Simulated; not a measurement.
# V_C in Rb2PtC2 (P-3m1), charge +1

One charge state (+1) of a vacancy in Rb2PtC2 (P-3m1), run in a cell of 40 host atoms with 1 C taken out.

Method: plane-wave PAW DFT, LDA; relaxation and single points of a defect supercell at fixed charge in a uniform background.

## (1) Starting point

The cell holds 39 atoms: 16 Rb, 8 Pt and 15 C. Its edges and angles: a = 10.428 Å, b = 10.428 Å, c = 10.328 Å, α = 90.0°, β = 90.0°, γ = 120.0°. It derives from Rb2PtC2 (space group P-3m1). Nearest the centre at fractional (0.500, 0.500, 0.689): C39 at 1.27 Å, Pt38 at 1.95 Å, Rb26 at 3.05 Å, Rb36 at 3.05 Å, Rb6 at 3.05 Å, Pt33 at 3.21 Å, Rb17 at 3.50 Å, Rb37 at 3.50 Å. The cell carries charge +1.

Structure file:

```xyz
39
Lattice="10.4279 0.0000 0.0000 -5.2139 9.0308 0.0000 0.0000 0.0000 10.3276" Properties=species:S:1:pos:R:3 pbc="T T T"
Rb    0.0000    3.0103    1.4300
Rb    2.6070    1.5051    3.7338
Pt    0.0000    0.0000    0.0000
C     0.0000    0.0000    3.2145
C     0.0000    0.0000    1.9493
Rb    0.0000    3.0103    6.5938
Rb    2.6070    1.5051    8.8976
Pt    0.0000    0.0000    5.1638
C     0.0000    0.0000    8.3783
C     0.0000    0.0000    7.1131
Rb   -2.6070    7.5257    1.4300
Rb    0.0000    6.0205    3.7338
Pt   -2.6070    4.5154    0.0000
C    -2.6070    4.5154    3.2145
C    -2.6070    4.5154    1.9493
Rb   -2.6070    7.5257    6.5938
Rb    0.0000    6.0205    8.8976
Pt   -2.6070    4.5154    5.1638
C    -2.6070    4.5154    8.3783
C    -2.6070    4.5154    7.1131
Rb    5.2139    3.0103    1.4300
Rb    7.8209    1.5051    3.7338
Pt    5.2139    0.0000    0.0000
C     5.2139    0.0000    3.2145
C     5.2139    0.0000    1.9493
Rb    5.2139    3.0103    6.5938
Rb    7.8209    1.5051    8.8976
Pt    5.2139    0.0000    5.1638
C     5.2139    0.0000    8.3783
C     5.2139    0.0000    7.1131
Rb    2.6070    7.5257    1.4300
Rb    5.2139    6.0205    3.7338
Pt    2.6070    4.5154    0.0000
C     2.6070    4.5154    3.2145
C     2.6070    4.5154    1.9493
Rb    2.6070    7.5257    6.5938
Rb    5.2139    6.0205    8.8976
Pt    2.6070    4.5154    5.1638
C     2.6070    4.5154    8.3783
```

Screening for the image-charge correction: ε∞ = (3.67, 3.67, 15.05), ε0 = (5.92, 5.92, 24.64), computed on the host (DFPT, LDA).

The cell's shortest repeat is 10.3 Å.

Spin is on, and the cell's moment is fixed at 1 μB.

## (2) Relaxation, LDA

Each atom starts 0.05 Å or so off its site in a random direction: a symmetric start keeps its symmetry, and would miss off-centre moves and Jahn–Teller distortions. Forces are taken at one point at (¼, ¼, ¼). The cell holds 1 electron fewer than the neutral one, with a uniform background that keeps it neutral on the whole. The electron count is odd, so at least one spin is unpaired; this run locks the moment at 1 μB.

A first try with fixed occupations did not converge (143 cycles in all, 3.2 min). This run has a Fermi–Dirac width of 0.01 eV.

qp1_M1.relax_smeared/input.yaml

```yaml
crystal:
  lattice:
    - [5.2139449, 3.0e-08, 0.0]
    - [-2.60697247, 4.51540872, 0.0]
    - [0.0, 0.0, 5.16378908]
  atoms:
    - { symbol: Rb, position: [0.33333333, 0.66666667, 0.27692564] }
    - { symbol: Rb, position: [0.66666667, 0.33333333, 0.72307436] }
    - { symbol: Pt, position: [0.0, 0.0, 0.0] }
    - { symbol: C, position: [0.0, 0.0, 0.62250056] }
    - { symbol: C, position: [0.0, 0.0, 0.37749944] }
  supercell: [2, 2, 2]
  defects: [{ vacancy: 39 }]
total_charge: 1
basis:
  ecutwfc: 420
  xc_grid: 2
hamiltonian:
  xc: lda
kpoints:
  mp_grid: { grid: [1, 1, 1], shift: [0.25, 0.25, 0.25] }
magnetization:
  spin_polarized: true
  initial_magnetization: 1
  spin_locking: { lock_magnetization: hard }
scf:
  occupations: { method: fermi_dirac, width: 0.01 }
  max_iter: 100
output:
  forces: true
  charged_corrections: { epsilon: [3.67, 3.67, 15.05], static_epsilon: [5.92, 5.92, 24.64] }
relax:
  f_tol: 0.02
  max_steps: 80
  random_displacement: { amplitude: 0.05, seed: 9880 }
checkpoint:
  write: "../qp1_M1.relax_smeared.run"
  compress: false
  write_wavefunctions: true
  write_every: 100000
```

Command:

```
$ dft run input.yaml --threads 4 --pin off --max-ram 6594MiB --backend cpu --events-out ev --progress --plain --runs-dir out
```

Numbers of over 12 decimals in the logs are rounded to 6 here.

The program printed:

```text
[... repeated set-up lines and file paths are left out, and long positions are rounded to six places ...]
Engine: dft, aarch64-unknown-linux-gnu
Pseudopotentials: kind: paw
Pseudopotential: Rb, paw, valence charge 9, recommended cutoff 420 eV (normal), Rb.paw
Pseudopotential: Pt, paw, valence charge 18, recommended cutoff 420 eV (normal), Pt.paw
Pseudopotential: C, paw, valence charge 4, recommended cutoff 420 eV (normal), C.paw
Functional definition: SPW92
  exchange = slater_x
  correlation = pw_c
Crystal: 39 atoms, lattice volume = 972.573 Å³
Basis set: ecut = 420 eV, 19037 PW (Γ), exchange–correlation on 144×144×144 points (8 copies of the dense FFT grid, shifted against one another)
Bands: 213, of which v1, the nominal top of the filled ones, is band 174 counted from 1 (173 counted from 0)
Symmetry: 1 space group operations
k-points: 1
Non-local potential: Rb, projectors of the file, l = 0: 3, l = 1: 2, l = 2: 2
Non-local potential: Pt, projectors of the file, l = 0: 3, l = 1: 2, l = 2: 2, l = 3: 1
Non-local potential: C, projectors of the file, l = 0: 2, l = 1: 2, l = 2: 1
PAW form: soft (Blöchl's): semilocal exchange-correlation on the pseudo side does not see the compensation charge
PAW frozen core: Rb, regenerated for the run's functional, and the local potential with it (the file was generated under x = pbe(κ = 0.804, μ = 0.219515), c = pbe(β = 0.066725))
PAW frozen core: Pt, regenerated for the run's functional, and the local potential with it (the file was generated under x = pbe(κ = 0.804, μ = 0.219515), c = pbe(β = 0.066725))
PAW frozen core: C, regenerated for the run's functional, and the local potential with it (the file was generated under x = pbe(κ = 0.804, μ = 0.219515), c = pbe(β = 0.066725))
PAW one-centre angular grid: Rb, 110 points (default); XC on 64 Gauss nodes
PAW one-centre angular grid: Pt, 590 points (default); XC on 64 Gauss nodes
PAW one-centre angular grid: C, 110 points (default); XC on 64 Gauss nodes
Initial density: superposition of atomic densities (chi_scale 0.1, normalization cell, long waves kept (reshape's long-wave potential 0.06 eV rms))
Starting moments: Σ|m| = 1 μB on 39 of 39 sites
Initial wavefunctions: pseudopotential atomic-orbital guess
Functional: x = slater, c = lda
SCF iter   1: F=—  HF=-152259.414035 eV  |F-HF|=—  |Δ(HF+E_count)|=         —  Δρ=4.72e-2 (↑4.72e-2 ↓4.72e-2)  dr2=1.29e2  dr2_m=2.67e-2  M=1.000 μB ∫|m|=1.007 μB  β_m=0.30  ethr=3.10e-3  ⟨swp⟩=6.0  Hψ=1732  notcnv=0  defer=38
preconditioner: auto → Resta (q_TF=auto, 2.298 Å⁻¹)  ε∞=4.3  [insulator: Δε(μ)=0.023 eV  Ē_g=10.307 eV  σ=0.010 eV  W_gap=0.51  n_scr=210 (ndim 8)  ℏωp=18.9 eV  f_vac=0.000  D(μ)=37.43/eV (n_scr^D=314)  ε∞_Penn≈4.3]
spin=Collinear: Resta preconditioning applied to the charge; magnetization (m = ρ↑ − ρ↓) channel mixes plain (no charge-response kernel on spin).
SCF iter   2: F=—  HF=-152298.218740 eV  |F-HF|=—  |Δ(HF+E_count)|=    3.88e1  Δρ=2.14e-2 (↑2.06e-2 ↓2.14e-2)  dr2=1.78e1  dr2_m=3.63e-2  M=1.000 μB ∫|m|=1.015 μB  β_m=0.38  ethr=3.10e-3  ⟨swp⟩=3.0  Hψ=908  notcnv=0  defer=68
SCF iter   3: F=—  HF=-152327.323257 eV  |F-HF|=—  |Δ(HF+E_count)|=         —  Δρ=1.03e-2 (↑9.79e-3 ↓1.03e-2)  dr2=3.98e0  dr2_m=2.84e-2  M=1.000 μB ∫|m|=1.039 μB  β_m=0.38  ethr=3.10e-3  ⟨swp⟩=3.0  Hψ=759  notcnv=0  defer=67
Mixer restart at iter 3: flushing history
SCF iter   4: F=—  HF=-152334.663561 eV  |F-HF|=—  |Δ(HF+E_count)|=    7.34e0  Δρ=7.14e-3 (↑6.71e-3 ↓7.14e-3)  dr2=2.48e0  dr2_m=1.92e-2  M=1.000 μB ∫|m|=1.032 μB  β_m=0.69  ethr=1.15e-3  ⟨swp⟩=5.0  Hψ=786  notcnv=0  defer=67
SCF iter   5: F=—  HF=-152338.994391 eV  |F-HF|=—  |Δ(HF+E_count)|=    4.33e0  Δρ=1.91e-3 (↑1.91e-3 ↓1.86e-3)  dr2=4.39e-1  dr2_m=2.27e-3  M=1.000 μB ∫|m|=1.077 μB  β_m=0.84  ethr=7.16e-4  ⟨swp⟩=4.5  Hψ=705  notcnv=0  defer=67
SCF iter   6: F=—  HF=-152339.122845 eV  |F-HF|=—  |Δ(HF+E_count)|=   1.28e-1  Δρ=1.08e-3 (↑1.08e-3 ↓7.95e-4)  dr2=1.17e-1  dr2_m=1.55e-3  M=1.000 μB ∫|m|=1.122 μB  β_m=0.92  ethr=1.26e-4  ⟨swp⟩=3.5  Hψ=578  notcnv=0  defer=67
SCF iter   7: F=—  HF=-152339.114793 eV  |F-HF|=—  |Δ(HF+E_count)|=         —  Δρ=1.09e-3 (↑1.09e-3 ↓4.43e-4)  dr2=2.98e-2  dr2_m=2.39e-3  M=1.000 μB ∫|m|=1.227 μB  β_m=0.92  ethr=3.36e-5  ⟨swp⟩=4.5  Hψ=596  notcnv=0  defer=67
SCF iter   8: F=—  HF=-152339.117134 eV  |F-HF|=—  |Δ(HF+E_count)|=   2.34e-3  Δρ=5.39e-4 (↑5.39e-4 ↓2.12e-4)  dr2=9.76e-3  dr2_m=5.73e-4  M=1.000 μB ∫|m|=1.281 μB  β_m=0.96  ethr=8.57e-6  ⟨swp⟩=3.0  Hψ=642  notcnv=0  defer=67
SCF iter   9: F=—  HF=-152339.115621 eV  |F-HF|=—  |Δ(HF+E_count)|=   1.51e-3  Δρ=5.00e-4 (↑5.00e-4 ↓1.32e-4)  dr2=3.14e-3  dr2_m=5.78e-4  M=1.000 μB ∫|m|=1.299 μB  β_m=0.93  ethr=2.81e-6  ⟨swp⟩=2.5  Hψ=733  notcnv=0  defer=67
SCF iter  10: F=—  HF=-152339.115728 eV  |F-HF|=—  |Δ(HF+E_count)|=   1.07e-4  Δρ=3.93e-4 (↑3.93e-4 ↓6.74e-5)  dr2=1.92e-3  dr2_m=3.51e-4  M=1.000 μB ∫|m|=1.302 μB  β_m=0.69  ethr=9.04e-7  ⟨swp⟩=2.0  Hψ=598  notcnv=0  defer=67
SCF iter  11: F=—  HF=-152339.115716 eV  |F-HF|=—  |Δ(HF+E_count)|=   1.16e-5  Δρ=1.20e-4 (↑1.20e-4 ↓5.44e-5)  dr2=7.90e-4  dr2_m=2.45e-5  M=1.000 μB ∫|m|=1.309 μB  β_m=0.98  ethr=5.55e-7  ⟨swp⟩=2.5  Hψ=784  notcnv=0  defer=67
SCF iter  12: F=—  HF=-152339.115479 eV  |F-HF|=—  |Δ(HF+E_count)|=   2.37e-4  Δρ=1.71e-4 (↑1.71e-4 ↓3.51e-5)  dr2=2.42e-4  dr2_m=6.72e-5  M=1.000 μB ∫|m|=1.315 μB  β_m=0.99  ethr=2.28e-7  ⟨swp⟩=2.0  Hψ=771  notcnv=0  defer=67
SCF iter  13: F=—  HF=-152339.115513 eV  |F-HF|=—  |Δ(HF+E_count)|=   3.47e-5  Δρ=9.09e-5 (↑9.09e-5 ↓1.91e-5)  dr2=9.67e-5  dr2_m=1.87e-5  M=1.000 μB ∫|m|=1.315 μB  β_m=0.99  ethr=6.98e-8  ⟨swp⟩=2.0  Hψ=755  notcnv=0  defer=67
SCF iter  14: F=—  HF=-152339.115511 eV  |F-HF|=—  |Δ(HF+E_count)|=   1.91e-6  Δρ=2.98e-5 (↑2.98e-5 ↓1.33e-5)  dr2=2.11e-5  dr2_m=1.81e-6  M=1.000 μB ∫|m|=1.316 μB  β_m=1.00  ethr=2.79e-8  ⟨swp⟩=2.0  Hψ=755  notcnv=0  defer=67
SCF iter  15: F=—  HF=-152339.115512 eV  |F-HF|=—  |Δ(HF+E_count)|=   1.08e-6  Δρ=1.38e-5 (↑1.38e-5 ↓5.89e-6)  dr2=8.13e-6  dr2_m=3.82e-7  M=1.000 μB ∫|m|=1.320 μB  β_m=1.00  ethr=6.09e-9  ⟨swp⟩=2.0  Hψ=766  notcnv=0  defer=67
SCF iter  16: F=—  HF=-152339.115513 eV  |F-HF|=—  |Δ(HF+E_count)|=   6.55e-7  Δρ=2.49e-5 (↑2.49e-5 ↓4.42e-6)  dr2=4.44e-6  dr2_m=1.36e-6  M=1.000 μB ∫|m|=1.319 μB  β_m=1.00  ethr=2.34e-9  ⟨swp⟩=2.0  Hψ=1112  notcnv=0
SCF iter  17: F=—  HF=-152339.115513 eV  |F-HF|=—  |Δ(HF+E_count)|=   7.92e-8  Δρ=5.89e-6 (↑5.89e-6 ↓1.89e-6)  dr2=6.13e-7  dr2_m=7.50e-8  M=1.000 μB ∫|m|=1.319 μB  β_m=1.00  ethr=1.28e-9  ⟨swp⟩=3.5  Hψ=1066  notcnv=0
[...]
NSCF: frozen V_eff on 1 k-points
the band table was solved once a step of the walk had ended and its energy, with any forces and stress, was formed, with the checks that follow a solve (1796 applications of the Hamiltonian). They found nothing against the state; [...]
SCF converged after 10 iterations
Stability checked in part: among states of this total moment the steps that led to this state did not find it unstable. No probe was made; neither looks for a lower state of another moment (fixed_total_moment; see scf.lower_state_search)
Magnetization: 1.0000 μB (174.0000 up, 173.0000 down)
Absolute magnetization: 1.0896 μB (∫|ρ↑−ρ↓|, with the PAW one-centre terms)
Spin contamination: 0.0205 ħ² per cell (⟨S²⟩ above its minimum at these occupations)
Per-site moments (μB) at R_I (Å): [(0.0025441, 1.246042), (0.000554255, 1.243643), (0.0013296, 0.803188), [... 36 left out ...]
Free energy (F): -152340.080164 eV
Harris-Foulkes:  -152340.080164 eV  (|F-HF|=1.54e-9)
Internal energy: -152340.066952 eV  (E = F + TS)
E sigma→0 (E₀):  -152340.073558 eV
Entropy (-TS):   -0.013211 eV (-0.339 meV/atom)
Fermi energy:    6.266044 (↑ 6.266044, ↓ 6.325044) eV
--- Per-component energies (eV) ---
  E_band       = -4338.025727
  E_kinetic    = 9514.843852
  E_local      = -35791.014507  (includes V_loc(G=0)·N_el)
  E_nonlocal   = 4923.297435
  E_hartree    = 12802.015035
  E_xc         = -4847.389056
  E_vxc        = -5472.041056  (∫ρ·V_xc dr)
  E_paw        = -115174.658430  (= ΣΔE_a)
  E_vpaw       = -3117.141910  (= ΣTr[D̂ρ^β])
  E_aug_tail   = 0.001611  (compensation charges beyond the density's cutoff)
  E_ewald      = -23776.156483
  E_core_change = 8.993591  (= ΣΔE_core)
  E_smearing   = -0.013211  (= −TS)
  E_closure    = 0.000000  (closes the sum)
  E_deformation_potential = 13.399312  (in the stress; not in F)
  Σ components = -152340.080164   (vs F -152340.080164, Δ=0.00e0)
--- Forces (eV/Å), atoms counted from 1 ---
  atom   1  Rb     0.00004364    -0.00035407     0.00024034
  atom   2  Rb    -0.00003912     0.00026976    -0.00017838
  atom   3  Pt     0.00026425    -0.00032216     0.00007793
  atom   4  C     -0.00082436    -0.00121696    -0.00707160
  atom   5  C      0.00049121     0.00127296    -0.00765710
  atom   6  Rb     0.00000622    -0.00021126    -0.00059476
  atom   7  Rb     0.00038886    -0.00109558    -0.00004280
  atom   8  Pt    -0.00110419     0.00011783     0.00072165
  atom   9  C      0.00001709     0.00174199     0.00665368
  atom  10  C     -0.00019383    -0.00126665     0.00475644
  atom  11  Rb     0.00005272     0.00048987     0.00056632
  atom  12  Rb    -0.00042071    -0.00041866     0.00005182
  atom  13  Pt     0.00015362     0.00005436     0.00020317
  atom  14  C      0.00110106    -0.00030280    -0.00686734
  atom  15  C     -0.00042788     0.00021079    -0.00625395
  atom  16  Rb     0.00011046     0.00044812     0.00057632
  atom  17  Rb    -0.00079659     0.00109337     0.00044437
  atom  18  Pt    -0.00003434    -0.00043462    -0.00000599
  atom  19  C     -0.00060953     0.00043828     0.00568352
  atom  20  C     -0.00053341    -0.00168740     0.00596669
  atom  21  Rb     0.00051956    -0.00003161     0.00016397
  atom  22  Rb     0.00015723     0.00002957     0.00221877
  atom  23  Pt    -0.00121050     0.00031965    -0.00059035
  atom  24  C     -0.00017182     0.00030743    -0.00642493
  atom  25  C      0.00023504     0.00000102    -0.00722808
  atom  26  Rb     0.00040952    -0.00008917    -0.00072635
  atom  27  Rb     0.00018792    -0.00067368     0.00172070
  atom  28  Pt     0.00016710     0.00070974     0.00064283
  atom  29  C      0.00108622     0.00016677     0.00648114
  atom  30  C      0.00014493    -0.00040687     0.00535551
  atom  31  Rb    -0.00000576     0.00022293    -0.00002442
  atom  32  Rb     0.00061608     0.00005844    -0.00007786
  atom  33  Pt    -0.00038317     0.00177979     0.00313000
  atom  34  C     -0.00026315    -0.00189895    -0.00224748
  atom  35  C      0.00000590    -0.00014918    -0.00494185
  atom  36  Rb    -0.00007946    -0.00026090     0.00047428
  atom  37  Rb     0.00044471     0.00114903     0.00035200
  atom  38  Pt     0.00049127     0.00401520     0.00266466
  atom  39  C      0.00000353    -0.00407986     0.00172065
  max |Σ_I F_I| component: 6.65e-5 eV/Å
--- Charged-cell corrections in eV (Makov–Payne, q = +1.000 e, ε = [5.920, 5.920, 24.640]) ---
  F (periodic)     = -152340.080164  (uncorrected; the corrections below are reported, never added to it)
  E_corr1          = +0.185185  (monopole, q²α_M/2ε̄L, of the cell on which ε is isotropic)
  F Makov-Payne    = -152339.894978  (F + E_corr1; no measured alignment; for a localised charge, not one spread in a band: unchecked)
  no potential alignment in this run, which stands beside a crystal: run the host's input off dft write-host-input, and read the two finished runs by dft place-levels (neither reads a slab, a wire or a sheet, whose cell leaves a vacuum)
--- Band table (eV) ---
  k-point 0 ↑: bands = ["-92.4149", "-91.5519", "-90.9123", "-90.9115", [... 205 left out ...] "11.6771", "11.7223", "11.7539", "11.8140"]
  k-point 0 ↓: bands = ["-92.3444", "-91.5409", "-90.9127", "-90.9122", [... 205 left out ...] "11.6906", "11.7402", "11.7678", "11.8356"]
--- Relaxed structure (7 steps of the walk, 7 accepted, 0 SCFs on fresh bases) ---
  F+E_penalty+E_count = -152340.08016383 eV   max|allowed force component| = 7.655e-3 eV/Å
  atoms:
    - { symbol: Rb, position: [0.158247, 0.328657, 0.139091] }
    - { symbol: Rb, position: [0.329560, 0.158840, 0.357328] }
    - { symbol: Pt, position: [6.828593749509314e-5, -0.000237, 0.000532] }
    - { symbol: C, position: [-0.000786, 1.566345598554739e-5, 0.312099] }
    - { symbol: C, position: [-2.9708771240585644e-5, -0.000797, 0.189231] }
    - { symbol: Rb, position: [0.168335, 0.333662, 0.641632] }
    - { symbol: Rb, position: [0.328383, 0.156417, 0.860335] }
    - { symbol: Pt, position: [-0.001154, 0.000166, 0.500707] }
    - { symbol: C, position: [-0.000503, 0.000517, 0.811999] }
    - { symbol: C, position: [-0.000935, 0.000302, 0.689098] }
    - { symbol: Rb, position: [0.166369, 0.833144, 0.137302] }
    - { symbol: Rb, position: [0.329225, 0.669445, 0.356102] }
    - { symbol: Pt, position: [-0.000484, 0.499773, 0.000922] }
    - { symbol: C, position: [-0.000517, 0.499231, 0.312548] }
    - { symbol: C, position: [0.000107, 0.500504, 0.189656] }
    - { symbol: Rb, position: [0.166377, 0.833481, 0.634173] }
    - { symbol: Rb, position: [0.327033, 0.670673, 0.859139] }
    - { symbol: Pt, position: [-0.000380, 0.498953, 0.501188] }
    - { symbol: C, position: [-0.001164, 0.498297, 0.812453] }
    - { symbol: C, position: [-0.000666, 0.498680, 0.689493] }
    - { symbol: Rb, position: [0.670695, 0.329440, 0.139802] }
    - { symbol: Rb, position: [0.833041, 0.166358, 0.366164] }
    - { symbol: Pt, position: [0.499313, -0.000787, 0.000835] }
    - { symbol: C, position: [0.500385, -0.000141, 0.312452] }
    - { symbol: C, position: [0.498857, -0.000879, 0.189576] }
    - { symbol: Rb, position: [0.665941, 0.334892, 0.642054] }
    - { symbol: Rb, position: [0.832875, 0.165972, 0.858514] }
    - { symbol: Pt, position: [0.500829, 0.000312, 0.501101] }
    - { symbol: C, position: [0.500780, 3.421819807524261e-5, 0.812363] }
    - { symbol: C, position: [0.500902, 0.000312, 0.689414] }
    - { symbol: Rb, position: [0.670178, 0.840929, 0.138563] }
    - { symbol: Rb, position: [0.840316, 0.670200, 0.356906] }
    - { symbol: Pt, position: [0.499771, 0.499637, -0.012082] }
    - { symbol: C, position: [0.499419, 0.499177, 0.312651] }
    - { symbol: C, position: [0.499502, 0.499382, 0.188615] }
    - { symbol: Rb, position: [0.664890, 0.830364, 0.641005] }
    - { symbol: Rb, position: [0.844029, 0.672185, 0.860327] }
    - { symbol: Pt, position: [0.499452, 0.499137, 0.495079] }
    - { symbol: C, position: [0.499639, 0.499471, 0.809482] }
```

Run time: 4.3 min. Hardware: 4 threads of Arm Neoverse V2, shared host; peak memory 2.3 GiB; 17 min of CPU time.

Relaxation path:

| step | energy less that of the first step (eV) | largest force component (eV/Å) |
| --- | --- | --- |
| 1 | 0.0000 | 5.9078 |
| 2 | -0.7882 | 1.7980 |
| 3 | -0.9561 | 0.3622 |
| 4 | -0.9635 | 0.0527 |
| 5 | -0.9645 | 0.0225 |
| 6 | -0.9646 | 0.0201 |
| 7 | -0.9647 | 0.0077 |

The atoms that moved most (Å, from the sites as typed, ahead of the random displacement, the mean shift of all atoms taken out):

```
atom      dx      dy      dz  length
Pt33   0.001   0.000  -0.121   0.121
Rb37   0.084   0.053  -0.009   0.100
Rb17  -0.085   0.039  -0.021   0.096
 Rb7   0.003  -0.089  -0.009   0.090
Rb12  -0.056   0.028  -0.053   0.082
Rb32   0.056   0.035  -0.044   0.079
 Rb2   0.003  -0.067  -0.040   0.078
 Rb1  -0.062  -0.039   0.010   0.074
```

The relaxed structure:

```xyz
39
Lattice="10.4279 0.0000 0.0000 -5.2139 9.0308 0.0000 0.0000 0.0000 10.3276" Properties=species:S:1:pos:R:3 pbc="T T T"
Rb   -0.0634    2.9680    1.4365
Rb    2.6084    1.4345    3.6903
Pt    0.0019   -0.0021    0.0055
C    -0.0083    0.0001    3.2232
C     0.0038   -0.0072    1.9543
Rb    0.0157    3.0132    6.6265
Rb    2.6088    1.4126    8.8852
Pt   -0.0129    0.0015    5.1711
C    -0.0079    0.0047    8.3860
C    -0.0113    0.0027    7.1167
Rb   -2.6091    7.5240    1.4180
Rb   -0.0573    6.0456    3.6777
Pt   -2.6108    4.5134    0.0095
C    -2.6084    4.5085    3.2279
C    -2.6085    4.5200    1.9587
Rb   -2.6108    7.5270    6.5495
Rb   -0.0866    6.0567    8.8728
Pt   -2.6055    4.5060    5.1761
C    -2.6102    4.5000    8.3907
C    -2.6070    4.5035    7.1208
Rb    5.2762    2.9751    1.4438
Rb    7.8195    1.5023    3.7816
Pt    5.2109   -0.0071    0.0086
C     5.2187   -0.0013    3.2269
C     5.2066   -0.0079    1.9579
Rb    5.1982    3.0244    6.6309
Rb    7.8198    1.4989    8.8664
Pt    5.2210    0.0028    5.1752
C     5.2219    0.0003    8.3897
C     5.2217    0.0028    7.1200
Rb    2.6040    7.5943    1.4310
Rb    5.2683    6.0524    3.6860
Pt    2.6065    4.5121   -0.1248
C     2.6052    4.5080    3.2289
C     2.6050    4.5098    1.9479
Rb    2.6039    7.4989    6.6200
Rb    5.2967    6.0704    8.8851
Pt    2.6058    4.5076    5.1130
C     2.6060    4.5106    8.3600
```

The largest force component ends at 0.0077 eV/Å, within the tolerance of 0.02 eV/Å. The energy fell by 0.96 eV, counted from the randomly displaced start.

Neighbours of the ideal centre at the end:

```csv
atom,distance (Å)
C39,1.247
Pt38,2.000
Rb36,3.024
Rb26,3.028
Rb6,3.034
Pt33,3.090
Rb17,3.568
Rb7,3.573
Rb37,3.577
```

(Continued in part 2 of 2.)

[Logs are printed without paths, hosts, clocks, repeated set-up lines and the standing remarks that a program may print on its own settings, such as how far it seeks lower states.]

[Hosts, paths, dates, database ids (printed as entryN), source tags and the programs' standing remarks are cut or masked in the printed files.]

[A defect's name tells the site on which it was built; relaxed atoms can leave that site.]

[For some hosts the program warned that the k-mesh of the response run may be too coarse for force constants and the static dielectric constant; such warnings are not shown here.]
